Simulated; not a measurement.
## B2O3 (P3_121): the gap under strain at three levels

Does the cheap functional get the change of gap under strain right for B2O3 (P3_121)?

Program: an electronic-structure code. Level of theory: a semilocal functional, HSE06 and G0W0, plane waves, PAW. Results are calculated unless marked as measured.

Report form: the programs' logs are mostly left out.

## Step 1: The starting structure

It takes space group P3_121 (No. 152, trigonal). Conventional cell: a = 4.336 Å, b = 4.336 Å, c = 8.340 Å, α = 90.00°, β = 90.00°, γ = 120.00°. Nearest to B lie 3 O at 1.36 to 1.38 Å. Nearest to O lie 2 B at 1.37 to 1.38 Å. Nearest to O lie 2 B at 1.36 Å. Farther neighbours and most contacts between anions are not listed.

As a file:

```cif
data_structure
_symmetry_space_group_name_H-M 'P3_121'
_symmetry_Int_Tables_number 152
_cell_length_a 4.3358
_cell_length_b 4.3358
_cell_length_c 8.3397
_cell_angle_alpha 90.000
_cell_angle_beta 90.000
_cell_angle_gamma 120.000
_cell_volume 135.77
loop_
_atom_site_label
_atom_site_type_symbol
_atom_site_symmetry_multiplicity
_atom_site_Wyckoff_symbol
_atom_site_fract_x
_atom_site_fract_y
_atom_site_fract_z
_atom_site_occupancy
B1 B 6 c 0.39540 0.22990 0.22440 1
O1 O 6 c 0.60090 0.14770 0.12820 1
O2 O 3 a 0.16070 0.00000 0.33333 1
```

The start is a cell from the Crystallography Open Database.

## Step 2: Unstrained: relaxing the ions

Gaps follow bond lengths, so the structure is brought to rest first.

This step: DFT, LDA, plane waves, PAW; PAW set soft_1.

input.yaml reads:

```yaml
crystal:
  lattice:
    - [4.3358, 0.0, 0.0]
    - [-2.1679, 3.7549129457, 0.0]
    - [0.0, 0.0, 8.3397]
  atoms:
    - { symbol: B, position: [0.3954, 0.2299, 0.2244] }
    - { symbol: B, position: [0.7701, 0.1655, 0.5577333333] }
    - { symbol: B, position: [0.8345, 0.6046, 0.8910666667] }
    - { symbol: B, position: [0.2299, 0.3954, 0.7756] }
    - { symbol: B, position: [0.1655, 0.7701, 0.4422666667] }
    - { symbol: B, position: [0.6046, 0.8345, 0.1089333333] }
    - { symbol: O, position: [0.6009, 0.1477, 0.1282] }
    - { symbol: O, position: [0.8523, 0.4532, 0.4615333333] }
    - { symbol: O, position: [0.5468, 0.3991, 0.7948666667] }
    - { symbol: O, position: [0.1477, 0.6009, 0.8718] }
    - { symbol: O, position: [0.4532, 0.8523, 0.5384666667] }
    - { symbol: O, position: [0.3991, 0.5468, 0.2051333333] }
    - { symbol: O, position: [0.1607, 0.0, 0.3333333333] }
    - { symbol: O, position: [0.0, 0.1607, 0.6666666667] }
    - { symbol: O, position: [0.8393, 0.8393, 0.0] }
kpoints:
  mp_grid: { grid: [6, 6, 4] }
hamiltonian:
  xc: lda
  pseudopotentials: { kind: paw, paw: { folder: soft_1 }, xc_functional: pbe }
scf:
  occupations: { method: fermi_dirac, width: 0.02 }
relax:
  f_tol: 0.01
```

Run with:

```console
$ dft run input.yaml --threads 2 --pin off --max-ram 92160MiB --backend cuda --events-out ev --progress --plain --runs-dir out --devices 1 --max-vram 13GiB
```

The job ended after 14 s (1 × NVIDIA H100 80GB HBM3 (shared by 6 runs) with 2 threads of AMD EPYC 7R13 (Zen 3), shared host; peak memory 0.94 GiB; 5.7 s of CPU time).

The steps of the relaxation:

```
step  energy less that of the first step (eV)  largest force component (eV/Å)
   1                                   0.0000                          0.3356
   2                                  -0.0125                          0.1186
   3                                  -0.0156                          0.0512
   4                                  -0.0168                          0.0130
   5                                  -0.0169                          0.0058
```

The run keeps the 6 symmetry operations that it works with, so distortions that break them were not tested.

The atoms that moved most (Å):

```
atom      dx      dy      dz  length
  O9  -0.001   0.019  -0.011   0.022
 O12   0.017   0.009   0.011   0.022
 O10  -0.001  -0.019   0.011   0.022
  O7  -0.016  -0.011  -0.011   0.022
 O11  -0.016   0.011   0.011   0.022
  O8   0.017  -0.009  -0.011   0.022
  B2  -0.012   0.004   0.006   0.014
  B5   0.009  -0.008  -0.006   0.014
```

## Step 3: Unstrained: LDA

input.yaml reads:

```yaml
crystal:
  lattice:
    - [4.3358, 0.0, 0.0]
    - [-2.1679, 3.7549129457, 0.0]
    - [0.0, 0.0, 8.3397]
  atoms:
    - { symbol: B, position: [0.3986134787, 0.2321249354, 0.225131087] }
    - { symbol: B, position: [0.7678750646, 0.1664885432, 0.5584644203] }
    - { symbol: B, position: [0.8335114568, 0.6013865213, 0.8917977537] }
    - { symbol: B, position: [0.2321249354, 0.3986134787, 0.774868913] }
    - { symbol: B, position: [0.1664885432, 0.7678750646, 0.4415355797] }
    - { symbol: B, position: [0.6013865213, 0.8335114568, 0.1082022463] }
    - { symbol: O, position: [0.595777164, 0.1448533967, 0.1268804356] }
    - { symbol: O, position: [0.8551466033, 0.4509237674, 0.460213769] }
    - { symbol: O, position: [0.5490762326, 0.404222836, 0.7935471023] }
    - { symbol: O, position: [0.1448533967, 0.595777164, 0.8731195644] }
    - { symbol: O, position: [0.4509237674, 0.8551466033, 0.539786231] }
    - { symbol: O, position: [0.404222836, 0.5490762326, 0.2064528977] }
    - { symbol: O, position: [0.161301255, 0.0, 0.3333333333] }
    - { symbol: O, position: [0.0, 0.161301255, 0.6666666667] }
    - { symbol: O, position: [0.838698745, 0.838698745, 0.0] }
kpoints:
  mp_grid: { grid: [6, 6, 4] }
  band_path:
    path:
      - [0.0, 0.0, 0.0]
      - [0.5, 0.0, 0.0]
      - [0.33333333, 0.33333333, 0.0]
      - [0.0, 0.0, 0.5]
      - [0.5, 0.0, 0.5]
      - [0.33333333, 0.33333333, 0.5]
      - [0.233333331, 0.233333331, 0.5]
      - [0.0, 0.0, 0.45]
    npoints: 1
hamiltonian:
  xc: lda
  pseudopotentials: { kind: paw, paw: { folder: soft_1 }, xc_functional: pbe }
scf:
  occupations: { method: fermi_dirac, width: 0.02 }
  n_extra_bands: 9
output:
  eigenvalues: true
  forces: true
  stress: true
  write_density: true
  write_potential: true
  elf: true
  volumetric_format: npy
```

The job ended after 11 s (1 × NVIDIA H100 80GB HBM3 (shared by 6 runs) with 2 threads; peak memory 0.92 GiB).

This step gave:

| Quantity | Value |
| --- | --- |
| pressure | -2.449 GPa |
| gap | 6.294 eV |
| valence top at | k = (0.233, 0.233, 0.500) |
| conduction bottom at | k = (0.000, 0.000, 0.450) |
| least direct gap | 6.544 eV |

The gap is indirect, with the least direct gap 0.25 eV higher.

## Step 4: Unstrained: G0W0

Now the one-shot GW correction: screening in the RPA, then the self-energy of the levels asked for. This step takes PAW set soft_1 files.

This step: G0W0 on LDA, plane waves, PAW; PAW set soft_1.

input.yaml, the sections that differ from step 3:

```yaml
kpoints:
  mp_grid: { grid: [6, 6, 2] }
scf:
  occupations: { method: fixed }
gw:
  n_empty_bands: 510
  ecut_chi: 140
  qp_bands: [v4, c4]
  qp_kpoints: band_edges
  screening: { model: contour_deformation }
# crystal, hamiltonian: as in step 3
# output: removed
```

The job ended after 52 s (1 × NVIDIA H100 80GB HBM3 (shared by 6 runs) with 2 threads; peak memory 2.1 GiB; 69 s of CPU time).

This step gave:

* bands summed: 546
* RPA ε∞ on this mesh (eigenvalues): 2.770, 2.819, 2.819
* plane waves in the screening matrix: 503
* q-points in the mesh: 72
* G0W0 gap on the mesh: 9.345 eV
* k of the valence top: 0.1667, 0.3333, -0.5
* k of the conduction bottom: 0, 0, -0.5
* starting gap on the mesh: 6.304 eV
* Z at the valence top: 0.7913
* Z at the conduction bottom: 0.8341
* least direct G0W0 gap on the computed points: 9.635 eV

The gap on the mesh goes from 6.30 eV to 9.34 eV, a correction of +3.04 eV. Between the two edge states, bare exchange in place of the xc potential would open the gap by 11.79 eV, and correlation takes back 8.75 eV.

## Step 5: Unstrained: HSE06

The screened hybrid is the usual rung above semilocal functionals: a quarter of exact exchange, cut off beyond a few ångström.

This step: DFT, HSE06, plane waves, PAW; PAW set soft_1.

Edit input.yaml of step 4 so:

```diff
@@ -23,12 +23,20 @@
   mp_grid: { grid: [6, 6, 2] }
+  band_path:
+    path:
+      - [0.0, 0.0, 0.0]
+      - [0.5, 0.0, 0.0]
+      - [0.33333333, 0.33333333, 0.0]
+      - [0.0, 0.0, 0.5]
+      - [0.5, 0.0, 0.5]
+      - [0.33333333, 0.33333333, 0.5]
+      - [0.233333331, 0.233333331, 0.5]
+      - [0.0, 0.0, 0.45]
+    npoints: 1
 hamiltonian:
-  xc: lda
-  pseudopotentials: { kind: paw, paw: { folder: soft_1 }, xc_functional: pbe }
+  xc: hse06
+  pseudopotentials: { kind: paw, paw: { folder: soft_1 } }
 scf:
   occupations: { method: fixed }
-gw:
-  n_empty_bands: 510
-  ecut_chi: 140
-  qp_bands: [v4, c4]
-  qp_kpoints: band_edges
-  screening: { model: contour_deformation }
+  n_extra_bands: 9
+output:
+  eigenvalues: true
```

Wall time 63 s (1 × NVIDIA H100 80GB HBM3 (shared by 6 runs) with 2 threads); peak memory 1.7 GiB; 80 s of CPU time.

Numbers from this step:

- gap: 8.493 eV
- valence top at: k = (0.233, 0.233, 0.500)
- conduction bottom at: A
- least direct gap: 8.759 eV
- exact-exchange fraction: 0.25

The gap stands +2.20 eV against LDA.

## Step 6: Hydrostatic -1.0 %: relaxing the ions

This step: DFT, LDA, plane waves, PAW; PAW set soft_1.

The cell differs from the one that the last finished run ended in (a 4.336 → 4.292 Å, b 4.336 → 4.292 Å, c 8.340 → 8.256 Å).

Edit input.yaml of step 5 so:

```diff
@@ -2,5 +2,5 @@
   lattice:
-    - [4.3358, 0.0, 0.0]
-    - [-2.1679, 3.7549129457, 0.0]
-    - [0.0, 0.0, 8.3397]
+    - [4.292442, 0.0, 0.0]
+    - [-2.146221, 3.7173638163, 0.0]
+    - [0.0, 0.0, 8.256303]
   atoms:
@@ -22,21 +22,14 @@
 kpoints:
-  mp_grid: { grid: [6, 6, 2] }
-  band_path:
-    path:
-      - [0.0, 0.0, 0.0]
-      - [0.5, 0.0, 0.0]
-      - [0.33333333, 0.33333333, 0.0]
-      - [0.0, 0.0, 0.5]
-      - [0.5, 0.0, 0.5]
-      - [0.33333333, 0.33333333, 0.5]
-      - [0.233333331, 0.233333331, 0.5]
-      - [0.0, 0.0, 0.45]
-    npoints: 1
+  mp_grid: { grid: [6, 6, 4] }
 hamiltonian:
-  xc: hse06
-  pseudopotentials: { kind: paw, paw: { folder: soft_1 } }
+  xc: lda
+  pseudopotentials: { kind: paw, paw: { folder: soft_1 }, xc_functional: pbe }
 scf:
-  occupations: { method: fixed }
-  n_extra_bands: 9
+  occupations: { method: fermi_dirac, width: 0.02 }
+relax:
+  f_tol: 0.01
 output:
-  eigenvalues: true
+  write_density: true
+  write_potential: true
+  elf: true
+  volumetric_format: npy
```

It took 11 s on 1 × NVIDIA H100 80GB HBM3 (shared by 6 runs) with 2 threads; peak memory 0.97 GiB; 6.4 s of CPU time.

Relaxation path:

```
step  energy less that of the first step (eV)  largest force component (eV/Å)
   1                                   0.0000                          0.4206
   2                                  -0.0509                          0.2094
   3                                  -0.0645                          0.0614
   4                                  -0.0655                          0.0387
   5                                  -0.0658                          0.0061
   6                                  -0.0658                          0.0061
```

The run keeps the 6 symmetry operations that it works with, so distortions that break them were not tested.

The atoms that moved most (Å):

```
atom      dx      dy      dz  length
 O12  -0.031   0.027   0.009   0.042
  O8  -0.031  -0.027  -0.009   0.042
  O7  -0.008   0.040  -0.009   0.042
  O9   0.039  -0.013  -0.009   0.042
 O10   0.039   0.013   0.009   0.042
 O11  -0.008  -0.040   0.009   0.042
  B5  -0.018  -0.021  -0.007   0.029
  B1  -0.018   0.021   0.007   0.029
```

## Step 7: Hydrostatic -1.0 %: LDA

input.yaml reads:

```yaml
crystal:
  lattice:
    - [4.292442, 0.0, 0.0]
    - [-2.146221, 3.7173638163, 0.0]
    - [0.0, 0.0, 8.256303]
  atoms:
    - { symbol: B, position: [0.3972578021, 0.2378997705, 0.2259965865] }
    - { symbol: B, position: [0.7621002295, 0.1593580316, 0.5593299198] }
    - { symbol: B, position: [0.8406419684, 0.6027421979, 0.8926632532] }
    - { symbol: B, position: [0.2378997705, 0.3972578021, 0.7740034135] }
    - { symbol: B, position: [0.1593580316, 0.7621002295, 0.4406700802] }
    - { symbol: B, position: [0.6027421979, 0.8406419684, 0.1073367468] }
    - { symbol: O, position: [0.5992641022, 0.1557044988, 0.1257642268] }
    - { symbol: O, position: [0.8442955012, 0.4435596034, 0.4590975601] }
    - { symbol: O, position: [0.5564403966, 0.4007358978, 0.7924308935] }
    - { symbol: O, position: [0.1557044988, 0.5992641022, 0.8742357732] }
    - { symbol: O, position: [0.4435596034, 0.8442955012, 0.5409024399] }
    - { symbol: O, position: [0.4007358978, 0.5564403966, 0.2075691065] }
    - { symbol: O, position: [0.155218384, 0.0, 0.3333333333] }
    - { symbol: O, position: [0.0, 0.155218384, 0.6666666667] }
    - { symbol: O, position: [0.844781616, 0.844781616, 0.0] }
kpoints:
  mp_grid: { grid: [6, 6, 4] }
  band_path:
    path:
      - [0.0, 0.0, 0.0]
      - [0.5, 0.0, 0.0]
      - [0.33333333, 0.33333333, 0.0]
      - [0.0, 0.0, 0.5]
      - [0.5, 0.0, 0.5]
      - [0.33333333, 0.33333333, 0.5]
      - [0.233333331, 0.233333331, 0.5]
      - [0.0, 0.0, 0.45]
    npoints: 1
hamiltonian:
  xc: lda
  pseudopotentials: { kind: paw, paw: { folder: soft_1 }, xc_functional: pbe }
scf:
  occupations: { method: fermi_dirac, width: 0.02 }
  n_extra_bands: 9
output:
  eigenvalues: true
  forces: true
  stress: true
```

Wall time 6.8 s (1 × NVIDIA H100 80GB HBM3 (shared by 6 runs) with 2 threads); peak memory 0.92 GiB; 3.8 s of CPU time.

Numbers from this step:

* pressure: -0.8385 GPa
* gap: 6.336 eV
* valence top at: k = (0.233, 0.233, 0.500)
* conduction bottom at: k = (0.000, 0.000, 0.450)
* least direct gap: 6.628 eV

The gap is indirect, with the least direct gap 0.29 eV higher.

## Step 8: Hydrostatic -1.0 %: G0W0

This step: G0W0 on LDA, plane waves, PAW; PAW set soft_1.

Edit input.yaml of step 7 so:

```diff
@@ -22,14 +22,3 @@
 kpoints:
-  mp_grid: { grid: [6, 6, 4] }
-  band_path:
-    path:
-      - [0.0, 0.0, 0.0]
-      - [0.5, 0.0, 0.0]
-      - [0.33333333, 0.33333333, 0.0]
-      - [0.0, 0.0, 0.5]
-      - [0.5, 0.0, 0.5]
-      - [0.33333333, 0.33333333, 0.5]
-      - [0.233333331, 0.233333331, 0.5]
-      - [0.0, 0.0, 0.45]
-    npoints: 1
+  mp_grid: { grid: [6, 6, 2] }
 hamiltonian:
@@ -38,7 +27,8 @@
 scf:
-  occupations: { method: fermi_dirac, width: 0.02 }
-  n_extra_bands: 9
-output:
-  eigenvalues: true
-  forces: true
-  stress: true
+  occupations: { method: fixed }
+gw:
+  n_empty_bands: 510
+  ecut_chi: 140
+  qp_bands: [v4, c4]
+  qp_kpoints: band_edges
+  screening: { model: contour_deformation }
```

The job ended after 37 s (1 × NVIDIA H100 80GB HBM3 (shared by 6 runs) with 2 threads; peak memory 2 GiB).

This step gave:

| Property | Result |
| --- | --- |
| bands summed | 546 |
| RPA ε∞ on this mesh (eigenvalues) | 2.823, 2.865, 2.865 |
| plane waves in the screening matrix | 477 |
| G0W0 gap on the mesh | 9.354 eV |
| k of the valence top | 0.1667, 0.3333, -0.5 |
| k of the conduction bottom | 0, 0, -0.5 |
| starting gap on the mesh | 6.345 eV |
| least direct G0W0 gap on the computed points | 9.684 eV |

The gap on the mesh goes from 6.34 eV to 9.35 eV, a correction of +3.01 eV. Between the two edge states, bare exchange in place of the xc potential would open the gap by 11.79 eV, and correlation takes back 8.79 eV.

## Step 9: Hydrostatic -1.0 %: HSE06

This step: DFT, HSE06, plane waves, PAW; PAW set soft_1.

Edit input.yaml of step 8 so:

```diff
@@ -23,12 +23,20 @@
   mp_grid: { grid: [6, 6, 2] }
+  band_path:
+    path:
+      - [0.0, 0.0, 0.0]
+      - [0.5, 0.0, 0.0]
+      - [0.33333333, 0.33333333, 0.0]
+      - [0.0, 0.0, 0.5]
+      - [0.5, 0.0, 0.5]
+      - [0.33333333, 0.33333333, 0.5]
+      - [0.233333331, 0.233333331, 0.5]
+      - [0.0, 0.0, 0.45]
+    npoints: 1
 hamiltonian:
-  xc: lda
-  pseudopotentials: { kind: paw, paw: { folder: soft_1 }, xc_functional: pbe }
+  xc: hse06
+  pseudopotentials: { kind: paw, paw: { folder: soft_1 } }
 scf:
   occupations: { method: fixed }
-gw:
-  n_empty_bands: 510
-  ecut_chi: 140
-  qp_bands: [v4, c4]
-  qp_kpoints: band_edges
-  screening: { model: contour_deformation }
+  n_extra_bands: 9
+output:
+  eigenvalues: true
```

The job ended after 58 s (1 × NVIDIA H100 80GB HBM3 (shared by 6 runs) with 2 threads; peak memory 1.7 GiB).

This step gave:

| Item | Value |
| --- | --- |
| gap | 8.539 eV |
| valence top at | k = (0.233, 0.233, 0.500) |
| conduction bottom at | k = (0.000, 0.000, 0.450) |
| least direct gap | 8.827 eV |

The gap stands +2.20 eV against LDA.

## Step 10: Hydrostatic +4.0 %: relaxing the ions

This step: DFT, LDA, plane waves, PAW; PAW set soft_1.

The cell differs from the one that the last finished run ended in (a 4.292 → 4.509 Å, b 4.292 → 4.509 Å, c 8.256 → 8.673 Å).

input.yaml reads:

```yaml
crystal:
  lattice:
    - [4.509232, 0.0, 0.0]
    - [-2.254616, 3.9051094635, 0.0]
    - [0.0, 0.0, 8.673288]
  atoms:
    - { symbol: B, position: [0.3986134787, 0.2321249354, 0.225131087] }
    - { symbol: B, position: [0.7678750646, 0.1664885432, 0.5584644203] }
    - { symbol: B, position: [0.8335114568, 0.6013865213, 0.8917977537] }
    - { symbol: B, position: [0.2321249354, 0.3986134787, 0.774868913] }
    - { symbol: B, position: [0.1664885432, 0.7678750646, 0.4415355797] }
    - { symbol: B, position: [0.6013865213, 0.8335114568, 0.1082022463] }
    - { symbol: O, position: [0.595777164, 0.1448533967, 0.1268804356] }
    - { symbol: O, position: [0.8551466033, 0.4509237674, 0.460213769] }
    - { symbol: O, position: [0.5490762326, 0.404222836, 0.7935471023] }
    - { symbol: O, position: [0.1448533967, 0.595777164, 0.8731195644] }
    - { symbol: O, position: [0.4509237674, 0.8551466033, 0.539786231] }
    - { symbol: O, position: [0.404222836, 0.5490762326, 0.2064528977] }
    - { symbol: O, position: [0.161301255, 0.0, 0.3333333333] }
    - { symbol: O, position: [0.0, 0.161301255, 0.6666666667] }
    - { symbol: O, position: [0.838698745, 0.838698745, 0.0] }
kpoints:
  mp_grid: { grid: [6, 6, 2] }
hamiltonian:
  xc: lda
  pseudopotentials: { kind: paw, paw: { folder: soft_1 }, xc_functional: pbe }
scf:
  occupations: { method: fermi_dirac, width: 0.02 }
relax:
  f_tol: 0.01
```

Elapsed: 6 s, on 1 × NVIDIA H100 80GB HBM3 (shared by 6 runs) with 2 threads; peak memory 0.98 GiB; 7.6 s of CPU time.

Relaxation path:

```
step  energy less that of the first step (eV)  largest force component (eV/Å)
   1                                   0.0000                          1.3828
   2                                  -0.7232                          0.8365
   3                                  -0.9156                          0.2339
   4                                  -0.9384                          0.1318
   5                                  -0.9446                          0.0228
   6                                  -0.9446                          0.0041
```

The run keeps the 6 symmetry operations that it works with, so distortions that break them were not tested.

The atoms that moved most (Å):

```
atom      dx      dy      dz  length
  O8   0.135   0.120   0.041   0.186
 O11   0.036   0.177  -0.041   0.186
  O7   0.036  -0.177   0.041   0.186
 O10  -0.172  -0.057  -0.041   0.186
 O12   0.135  -0.120  -0.041   0.186
  O9  -0.172   0.057   0.041   0.186
  B3  -0.123  -0.025  -0.024   0.128
  B5   0.083   0.094   0.024   0.128
```

Final coordinates:

```cif
data_structure
_symmetry_space_group_name_H-M 'P 1'
_symmetry_Int_Tables_number 1
_cell_length_a 4.5092
_cell_length_b 4.5092
_cell_length_c 8.6733
_cell_angle_alpha 90.000
_cell_angle_beta 90.000
_cell_angle_gamma 120.000
_cell_volume 152.73
loop_
_atom_site_label
_atom_site_type_symbol
_atom_site_fract_x
_atom_site_fract_y
_atom_site_fract_z
_atom_site_occupancy
B1 B 0.40489 0.20798 0.22238 1
B2 B 0.79202 0.19692 0.55571 1
B3 B 0.80308 0.59511 0.88904 1
B4 B 0.20798 0.40489 0.77762 1
B5 B 0.19692 0.79202 0.44429 1
B6 B 0.59511 0.80308 0.11096 1
O7 O 0.58113 0.09943 0.13165 1
O8 O 0.90057 0.48170 0.46498 1
O9 O 0.51830 0.41887 0.79831 1
O10 O 0.09943 0.58113 0.86835 1
O11 O 0.48170 0.90057 0.53502 1
O12 O 0.41887 0.51830 0.20169 1
O13 O 0.18494 0.00000 0.33333 1
O14 O 0.00000 0.18494 0.66667 1
O15 O 0.81506 0.81506 0.00000 1
```

(Part 1 of 3 ends here.)

[Paths, hosts, dates, memory and timing lines, banners, echoed tables and standing remarks are left out of the program output.]

[Logs are printed without paths, hosts, clocks, repeated set-up lines and the standing remarks that a program may print on its own settings, such as how far it seeks lower states.]

[Runs of the session that timed out or met a known fault of the program may be left out.]

[Cells called generated may have been cut or substituted from an entry of the Crystallography Open Database or the Materials Project.]

[Hosts, paths, dates, database ids (printed as entryN), source tags and the programs' standing remarks are cut or masked in the printed files.]
